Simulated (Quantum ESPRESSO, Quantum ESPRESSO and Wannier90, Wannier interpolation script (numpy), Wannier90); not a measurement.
## Fe3Ge: anomalous Hall and Nernst conductivities from Wannier functions

Aim: the intrinsic anomalous Hall and Nernst conductivities of Fe3Ge, and how far they are converged.

Main program and level: Quantum ESPRESSO and Wannier90; PBE, plane waves, spinors with spin–orbit coupling; Wannier interpolation.

**1. Starting point**

The structure is cubic, space group Fm-3m (No. 225). The conventional cell has a = 5.751 Å, b = 5.751 Å, c = 5.751 Å, α = 90.00°, β = 90.00°, γ = 90.00°. Fe has 8 Fe at 2.49 Å nearest. Nearest to Fe lie 4 Ge at 2.49 Å and 4 Fe at 2.49 Å. Nearest to Ge lie 8 Fe at 2.49 Å. Farther neighbours are not listed.

The cell is taken from the Materials Project. The cell comes from a database of computed structures and need not be a phase that has been made.

**2. Self-consistent run**

Without spin–orbit coupling the anomalous Hall conductivity of a collinear magnet vanishes, so the run uses two-component states. It also sets the energy scale for the windows of the Wannier step. With the coupling on, the direction of the moments lowers the symmetry and decides which components may be finite.

Starting order: parallel moments, majority spin along (0.00, 0.00, 1.00).

The input, scf.in:

```
&control
  calculation = 'scf', prefix = 'w', outdir = './tmp', pseudo_dir = './pseudo'
/
&system
  ibrav = 0, nat = 4, ntyp = 2
  ecutwfc = 77
  occupations = 'smearing', smearing = 'fd', degauss = 0.003675
  nbnd = 99
  noncolin = .true., lspinorb = .true.
  starting_magnetization(1) = 0.262, angle1(1) = 0.0000, angle2(1) = 0.0000
/
&electrons
  conv_thr = 1e-09, mixing_beta = 0.4, mixing_mode = 'plain', electron_maxstep = 100
/
CELL_PARAMETERS angstrom
 0.00000000 2.87558543 2.87558543
 2.87558543 0.00000000 2.87558543
 2.87558543 2.87558543 0.00000000
ATOMIC_SPECIES
 Fe 1.0 Fe.upf
 Ge 1.0 Ge.upf
ATOMIC_POSITIONS crystal
 Fe 0.50000000 0.50000000 0.50000000
 Fe 0.25000000 0.25000000 0.25000000
 Fe 0.75000000 0.75000000 0.75000000
 Ge 0.00000000 0.00000000 0.00000000
K_POINTS automatic
 6 6 6 0 0 0
```

Command:

```bash
OMP_NUM_THREADS=1 mpirun -n 4 pw.x -nk 4 -in scf.in > scf.out
```

What it wrote:

```text
[excerpt: banner, timings and solver notes left out]
Program PWSCF v.7.5 starts
     bravais-lattice index     =            0
     lattice parameter (alat)  =       7.6849  a.u.
     unit-cell volume          =     320.9264 (a.u.)^3
     number of atoms/cell      =            4
     number of atomic types    =            2
     number of electrons       =        62.00
     number of Kohn-Sham states=           99
     kinetic-energy cutoff     =      77.0000  Ry
     charge density cutoff     =     308.0000  Ry
     scf convergence threshold =      1.0E-09
     mixing beta               =       0.4000
     number of iterations used =            8  plain     mixing
     Exchange-correlation= PBE
                           (   1   4   3   4   0   0   0)
     Noncollinear calculation with spin-orbit
     celldm(1)=   7.684934  celldm(2)=   0.000000  celldm(3)=   0.000000
     celldm(4)=   0.000000  celldm(5)=   0.000000  celldm(6)=   0.000000
     crystal axes: (cart. coord. in units of alat)
               a(1) = (   0.000000   0.707107   0.707107 )
               a(2) = (   0.707107   0.000000   0.707107 )
               a(3) = (   0.707107   0.707107   0.000000 )
     reciprocal axes: (cart. coord. in units 2 pi/alat)
               b(1) = ( -0.707107  0.707107  0.707107 )
               b(2) = (  0.707107 -0.707107  0.707107 )
               b(3) = (  0.707107  0.707107 -0.707107 )
     PseudoPot. # 1 for Fe read from file:
     ./pseudo/Fe.upf
     Pseudo is Norm-conserving + core correction, Zval = 16.0
     Generated using ONCVPSP code by D. R. Hamann
     PseudoPot. # 2 for Ge read from file:
     ./pseudo/Ge.upf
     Pseudo is Norm-conserving + core correction, Zval = 14.0
     Generated using ONCVPSP code by D. R. Hamann
     atomic species   valence    mass     pseudopotential
     Fe               16.00     1.00000     Fe( 1.00)
     Ge               14.00     1.00000     Ge( 1.00)
     16 Sym. Ops., with inversion, found
   Cartesian axes
     site n.     atom                  positions (alat units)
         1        Fe     tau(   1) = (   0.7071068   0.7071068   0.7071068  )
         2        Fe     tau(   2) = (   0.3535534   0.3535534   0.3535534  )
         3        Fe     tau(   3) = (   1.0606602   1.0606602   1.0606602  )
         4        Ge     tau(   4) = (   0.0000000   0.0000000   0.0000000  )
     number of k points=    30  Fermi-Dirac smearing, width (Ry)=  0.0037
                       cart. coord. in units 2pi/alat
[... cut ...]
    17.5146  17.8365  17.8875  18.1182  18.1990  18.3021  18.3252  18.4690
    18.9996  19.5497  19.6594  19.8259  19.9670  20.3417  20.3870  20.5031
    23.1904  24.0219  24.7665  25.6854  26.7173  27.3484  27.9950  28.4306
    30.5702  30.8483  31.2985  31.5662  32.2421  32.4570  32.5451  32.8050
    34.4674  34.6786  35.3621  35.6319  35.7122  35.7821  36.1345  36.2707
    37.2835  37.5742  38.4957
          k =-0.0000-0.7071 0.2357 (  3652 PWs)   bands (ev):
   -69.7916 -68.8991 -68.8969 -67.0217 -67.0193 -66.9678 -36.6032 -36.1609
   -35.7474 -35.7331 -35.4838 -35.3322 -35.2918 -34.5315 -34.5252 -33.3221
   -33.3117 -33.2946 -32.9111 -32.8648 -32.8608 -32.5703 -32.5376 -32.4584
    -6.2932  -6.2888  -6.2877  -6.2819  -5.7198  -5.7148  -5.7063  -5.7022
    -5.6942  -5.6904   9.2358   9.2857  12.6457  12.8670  13.6058  14.0809
    14.2611  14.5397  14.8942  15.4649  15.5272  15.7382  16.1546  16.1802
    16.3376  16.5902  16.9132  16.9495  17.1339  17.1607  17.3140  17.3629
    17.5117  17.8355  17.8884  18.1341  18.1962  18.2954  18.3317  18.4649
    18.9989  19.5584  19.6498  19.8230  19.9661  20.3438  20.3871  20.5046
    23.1902  24.0221  24.7665  25.6852  26.7176  27.3481  27.9950  28.4307
    30.5692  30.8504  31.2967  31.5667  32.2425  32.4568  32.5450  32.8051
    34.4671  34.6789  35.3614  35.6354  35.7095  35.7823  36.1344  36.2707
    37.2836  37.5742  38.4958
     the Fermi energy is    18.7242 ev
!    total energy              =    -930.56297920 Ry
     estimated scf accuracy    <          6.4E-11 Ry
     smearing contrib. (-TS)   =      -0.00198796 Ry
     internal energy E=F+TS    =    -930.56099124 Ry
     The total energy is F=E-TS. E is the sum of the following terms:
     one-electron contribution =    -359.92724720 Ry
     hartree contribution      =     224.53814099 Ry
     xc contribution           =    -150.56580931 Ry
     ewald contribution        =    -644.60607572 Ry
     total magnetization       =     0.00    -0.00     5.80 Bohr mag/cell
     absolute magnetization    =     6.35 Bohr mag/cell
     convergence has been achieved in  16 iterations
     XML data file, charge density, pseudopotentials, collected wavefunctions
     Called by init_run:
     Called by electrons:
     Called by c_bands:
     Called by *egterg:
     Called by h_psi:
                                        0.00s GPU  (     472 calls)
     General routines
     Parallel routines
=------------------------------------------------------------------------------=
   JOB DONE.
=------------------------------------------------------------------------------=
=------------------------------------------------------------------------------=
   JOB DONE.
=------------------------------------------------------------------------------=
```

Elapsed: 2 min, on 4 MPI ranks of Intel Xeon 6975P-C (Granite Rapids), shared host.

Numbers from this step:

```
Fermi energy           : 18.72 eV
magnetization          : 0, 0, 5.8 μB
absolute magnetization : 6.35 μB
```

Spin moment in the sphere by atom:

```csv
atom,x (μB),y (μB),z (μB),size
Fe1,0.00,0.00,2.57,2.57
Fe2,0.00,0.00,1.73,1.73
Fe3,0.00,0.00,1.73,1.73
Ge4,0.00,0.00,-0.06,0.06
```

The run ends ferromagnetic, in the typed pattern.

**3. Reference path**

A path that lies mostly off the mesh serves as the test of the interpolation.

The input, bands.in:

```
&control
  calculation = 'bands', prefix = 'w', outdir = './tmp', pseudo_dir = './pseudo', verbosity = 'low'
/
&system
  ibrav = 0, nat = 4, ntyp = 2
  ecutwfc = 77
  occupations = 'smearing', smearing = 'fd', degauss = 0.003675
  nbnd = 99
  noncolin = .true., lspinorb = .true.
  starting_magnetization(1) = 0.262, angle1(1) = 0.0000, angle2(1) = 0.0000
/
&electrons
  conv_thr = 1e-09, mixing_beta = 0.4, mixing_mode = 'plain', electron_maxstep = 100, diago_full_acc = .true.
/
CELL_PARAMETERS angstrom
 0.00000000 2.87558543 2.87558543
 2.87558543 0.00000000 2.87558543
 2.87558543 2.87558543 0.00000000
ATOMIC_SPECIES
 Fe 1.0 Fe.upf
 Ge 1.0 Ge.upf
ATOMIC_POSITIONS crystal
 Fe 0.50000000 0.50000000 0.50000000
 Fe 0.25000000 0.25000000 0.25000000
 Fe 0.75000000 0.75000000 0.75000000
 Ge 0.00000000 0.00000000 0.00000000
K_POINTS crystal_b
6
 0.00000000 0.00000000 0.00000000 10
 0.50000000 0.00000000 0.50000000 10
 0.62500000 0.25000000 0.62500000 10
 0.37500000 0.37500000 0.75000000 10
 0.00000000 0.00000000 0.00000000 10
 0.50000000 0.50000000 0.50000000 10
```

Command:

```bash
OMP_NUM_THREADS=1 mpirun -n 4 pw.x -nk 4 -in bands.in > bands.out
```

What it wrote:

```text
[excerpt: banner, timings and solver notes left out]
[banner, memory and clock lines left out]
     bravais-lattice index     =            0
     lattice parameter (alat)  =       7.6849  a.u.
     unit-cell volume          =     320.9264 (a.u.)^3
     number of atoms/cell      =            4
     number of atomic types    =            2
     number of electrons       =        62.00
     number of Kohn-Sham states=           99
     kinetic-energy cutoff     =      77.0000  Ry
     charge density cutoff     =     308.0000  Ry
     Exchange-correlation= PBE
[...]
16.8334  16.9183  17.0076  17.0140  17.0196  17.1755  17.1868  17.4410
    17.4606  17.6807  17.6974  18.0409  18.1800  18.4683  18.4926  19.8246
    19.8441  20.0071  20.1687  20.1875  21.8310  21.8729  21.8994  22.3932
    23.1966  23.2041  23.2564  23.2897  24.0334  24.0533  26.2292  26.9842
    31.0241  31.0358  31.0589  31.2757  31.3085  31.3561  31.8777  31.9358
    32.2062  32.3477  32.4089  32.5103  38.9120  38.9154  38.9428  39.0341
    39.0655  39.3425  39.7596
     XML data file, pseudopotentials, collected wavefunctions
                                        0.00s GPU  (     505 calls)
                                        0.00s GPU  (     505 calls)
```

The job ended after 84 s (4 MPI ranks).

**4. Non-self-consistent run**

This interface needs every point of a uniform mesh, without symmetry, and many empty states for the outer window.

The input, nscf.in:

```
&control
  calculation = 'nscf', prefix = 'w', outdir = './tmp', pseudo_dir = './pseudo', verbosity = 'low'
/
&system
  ibrav = 0, nat = 4, ntyp = 2
  ecutwfc = 77
  occupations = 'smearing', smearing = 'fd', degauss = 0.003675
  nbnd = 160
  noncolin = .true., lspinorb = .true.
  starting_magnetization(1) = 0.262, angle1(1) = 0.0000, angle2(1) = 0.0000
  nosym = .true., noinv = .true.
/
&electrons
  conv_thr = 1e-09, mixing_beta = 0.4, mixing_mode = 'plain', electron_maxstep = 100, diago_full_acc = .true.
/
CELL_PARAMETERS angstrom
 0.00000000 2.87558543 2.87558543
 2.87558543 0.00000000 2.87558543
 2.87558543 2.87558543 0.00000000
ATOMIC_SPECIES
 Fe 1.0 Fe.upf
 Ge 1.0 Ge.upf
ATOMIC_POSITIONS crystal
 Fe 0.50000000 0.50000000 0.50000000
 Fe 0.25000000 0.25000000 0.25000000
 Fe 0.75000000 0.75000000 0.75000000
 Ge 0.00000000 0.00000000 0.00000000
K_POINTS crystal
64
 0.0000000000 0.0000000000 0.0000000000 0.01562500
 0.0000000000 0.0000000000 0.2500000000 0.01562500
 0.0000000000 0.0000000000 0.5000000000 0.01562500
 ... (the rest of the uniform mesh)
```

Command:

```bash
OMP_NUM_THREADS=1 mpirun -n 4 pw.x -nk 4 -in nscf.in > nscf.out
```

What it wrote:

```text
[excerpt: banner, timings and solver notes left out]
[banner, memory and clock lines left out]
     bravais-lattice index     =            0
     lattice parameter (alat)  =       7.6849  a.u.
     unit-cell volume          =     320.9264 (a.u.)^3
     number of atoms/cell      =            4
     number of atomic types    =            2
     number of electrons       =        62.00
     number of Kohn-Sham states=          160
     kinetic-energy cutoff     =      77.0000  Ry
     charge density cutoff     =     308.0000  Ry
[...]
51.0390  51.0463  51.1802  51.1847  53.1614  53.3287  53.3720  53.5350
    53.5781  53.6539  53.9783  54.0453  54.3550  54.4103  54.4631  54.5821
    57.0779  57.3260  57.7051  57.7391  58.0050  58.0410  58.7489  59.0246
    59.0566  59.0768  59.2743  59.3016  62.3029  62.3292  62.4345  62.5518
    62.6912  62.7397  62.7419  62.7654  62.7737  62.7847  63.1918  63.2031
     the Fermi energy is    18.8167 ev
     (compare with:    18.7242 eV, computed in scf)
     XML data file, pseudopotentials, collected wavefunctions
                                        0.00s GPU  (     571 calls)
                                        0.00s GPU  (     571 calls)
```

The job ended after 3.2 min (4 MPI ranks).

**5. Overlaps, projections and spin matrices**

Overlaps between neighbouring points give spreads and the position operator; the spin matrices serve the spin current.

The input, pw2wan.in:

```
&inputpp
  outdir = './tmp', prefix = 'w', seedname = 'w'
  write_mmn = .true., write_amn = .true., write_spn = .true., spn_formatted = .true.
/
```

Command:

```bash
OMP_NUM_THREADS=1 mpirun -n 4 pw2wannier90.x -in pw2wan.in > pw2wannier90.out
```

What it wrote:

```text
[excerpt: banner, timings and solver notes left out]
[banner, memory and clock lines left out]
     Reading nscf_save data
     ./tmp/w.save/
     IMPORTANT: XC functional enforced from input :
     Exchange-correlation= PBE
                           (   1   4   3   4   0   0   0)
     Any further DFT definition will be discarded
     Please, verify this is what you really want
     Reading collected, re-writing distributed wavefunctions
      Spin CASE ( non-collinear )
  Wannier mode is: standalone
  -----------------
  *** Reading nnkp
  -----------------
[...]
0.707107    0.707107    0.707107  1  1  1    1.000000
[... cut ...]
  *** Compute  A projections
  Number of local k points =       64
  AMN calculated
  ---------------
  *** Compute  M
  ---------------
  Number of local k points =       64
  MMN calculated
  ------------------
  *** Compute  Spin
  ------------------
  Number of local k points =       64
  SPIN calculated
  *** Orbital terms are not computed
  *** SHC terms are not computed
  ----------------
  *** Write bands
  ----------------
  *** Plot info is not printed
  *** Parity info is not printed
  ------------
  *** Stop pp
  ------------
     Internal routines:
     Internal routines:
```

Run time: 43 s. Hardware: 4 MPI ranks.

**6. Wannier90**

Wannier90 first disentangles the subspace, then fixes the gauge.

The input, w.win:

```
num_wann = 62
num_bands = 126
exclude_bands = 1-34
dis_win_max = 62.08
dis_froz_max = 21.72
dis_num_iter = 200
dis_conv_tol = 1e-7
dis_mix_ratio = 0.8
num_iter = 200
conv_tol = 1e-6
conv_window = 4
num_print_cycles = 50
guiding_centres = true
spinors = true
spn_formatted = true
write_u_matrices = true
begin projections
f=0.500000,0.500000,0.500000:s;p;d
f=0.250000,0.250000,0.250000:s;p;d
f=0.750000,0.750000,0.750000:s;p;d
f=0.000000,0.000000,0.000000:s;p
end projections
begin unit_cell_cart
ang
 0.00000000 2.87558543 2.87558543
 2.87558543 0.00000000 2.87558543
 2.87558543 2.87558543 0.00000000
end unit_cell_cart
begin atoms_frac
Fe 0.50000000 0.50000000 0.50000000
Fe 0.25000000 0.25000000 0.25000000
Fe 0.75000000 0.75000000 0.75000000
Ge 0.00000000 0.00000000 0.00000000
end atoms_frac
mp_grid = 4 4 4
begin kpoints
 0.0000000000 0.0000000000 0.0000000000
 0.0000000000 0.0000000000 0.2500000000
 0.0000000000 0.0000000000 0.5000000000
 ... (the rest of the uniform mesh)
end kpoints
```

Command:

```bash
OMP_NUM_THREADS=1 mpirun -n 4 wannier90.x w > wannier90.out
```

What it wrote:

```text
[excerpt: banners, tables of k-points and intermediate centres left out]
                                    SYSTEM
                                    ------
                              Lattice Vectors (Ang)
                    a_1     0.000000   2.875585   2.875585
                    a_2     2.875585   0.000000   2.875585
                    a_3     2.875585   2.875585   0.000000
                   Unit Cell Volume:      47.55638  (Ang^3)
                        Reciprocal-Space Vectors (Ang^-1)
                    b_1    -1.092505   1.092505   1.092505
                    b_2     1.092505  -1.092505   1.092505
                    b_3     1.092505   1.092505  -1.092505
 *----------------------------------------------------------------------------*
 |   Site       Fractional Coordinate          Cartesian Coordinate (Ang)     |
 +----------------------------------------------------------------------------+
 | fe   1   0.50000   0.50000   0.50000   |    2.87559   2.87559   2.87559    |
 | fe   2   0.25000   0.25000   0.25000   |    1.43779   1.43779   1.43779    |
 | fe   3   0.75000   0.75000   0.75000   |    4.31338   4.31338   4.31338    |
 | ge   1   0.00000   0.00000   0.00000   |    0.00000   0.00000   0.00000    |
 *----------------------------------------------------------------------------*
[... cut ...]
  WF centre and spread   44  (  4.815793,  4.824593,  4.804525 )     0.92914632
  WF centre and spread   45  (  4.315317,  4.308782,  4.324705 )     0.52802846
  WF centre and spread   46  (  3.813646,  4.814569,  3.809982 )     0.93114655
  WF centre and spread   47  (  4.314391,  4.322615,  4.324170 )     0.51613603
  WF centre and spread   48  (  4.320356,  4.314989,  4.311801 )     0.54635550
  WF centre and spread   49  (  4.301621,  4.325120,  4.302560 )     0.51615216
  WF centre and spread   50  (  4.331607,  4.305915,  4.304546 )     0.54702121
  WF centre and spread   51  (  4.324421,  4.307725,  4.312966 )     0.52801892
  WF centre and spread   52  (  4.319606,  4.290096,  4.312728 )     0.58794900
  WF centre and spread   53  (  4.312303,  4.302182,  4.304129 )     0.51619169
  WF centre and spread   54  (  4.287124,  4.344685,  4.236267 )     0.55575553
  WF centre and spread   55  ( -0.281106,  0.259733, -0.290542 )     0.94285860
  WF centre and spread   56  ( -0.342480,  0.211232,  0.269000 )     0.94156844
  WF centre and spread   57  ( -0.102005,  0.108401,  0.456655 )     0.94211819
  WF centre and spread   58  ( -0.064373,  0.120730, -0.464113 )     0.94085431
  WF centre and spread   59  (  0.460199,  0.102849, -0.091772 )     0.94182589
  WF centre and spread   60  (  0.434204,  0.153010,  0.148749 )     0.94108871
  WF centre and spread   61  ( -0.080393, -0.467281, -0.077519 )     0.94144197
  WF centre and spread   62  ( -0.029408, -0.480188,  0.050208 )     0.94077366
  Sum of centres and spreads (155.273147,155.293149,155.280653 )    46.86080521
         Spreads (Ang^2)       Omega I      =    37.994784540
        ================       Omega D      =     0.001001194
                               Omega OD     =     8.865019479
    Final Spread (Ang^2)       Omega Total  =    46.860805213
 Writing checkpoint file w.chk... done
 *---------------------------------------------------------------------------*
 |                               PLOTTING                                    |
 *---------------------------------------------------------------------------*
 *===========================================================================*
 *===========================================================================*
 All done: wannier90 exiting
```

Hardware: 4 MPI ranks.

Wannier90's subspace iteration was stopped at its cap, which is common practice; the check of the interpolation is the first test of the model.

This step gave:

```yaml
gauge_invariant_spread: 37.99 Å²
diagonal_spread: 0.001001 Å²
off_diagonal_spread: 8.865 Å²
total_spread: 46.86 Å²
```

[end of part 1 of 3]

[Logs and program files are shortened in this print: banners, set-up blocks, solver, clock and traceback lines can be left out without a mark of their own.]

[Logs are printed without paths, hosts, clocks, repeated set-up lines and the standing remarks that a program may print on its own settings, such as how far it seeks lower states.]

[Hosts, paths, dates, database ids (printed as entryN), source tags and the programs' standing remarks are cut or masked in the printed files.]

[Where a cell is said to come from a database of computed structures, the database is the Materials Project.]

[Lattice constants of own cells that a recipe calls measured were typed without a cited source.]
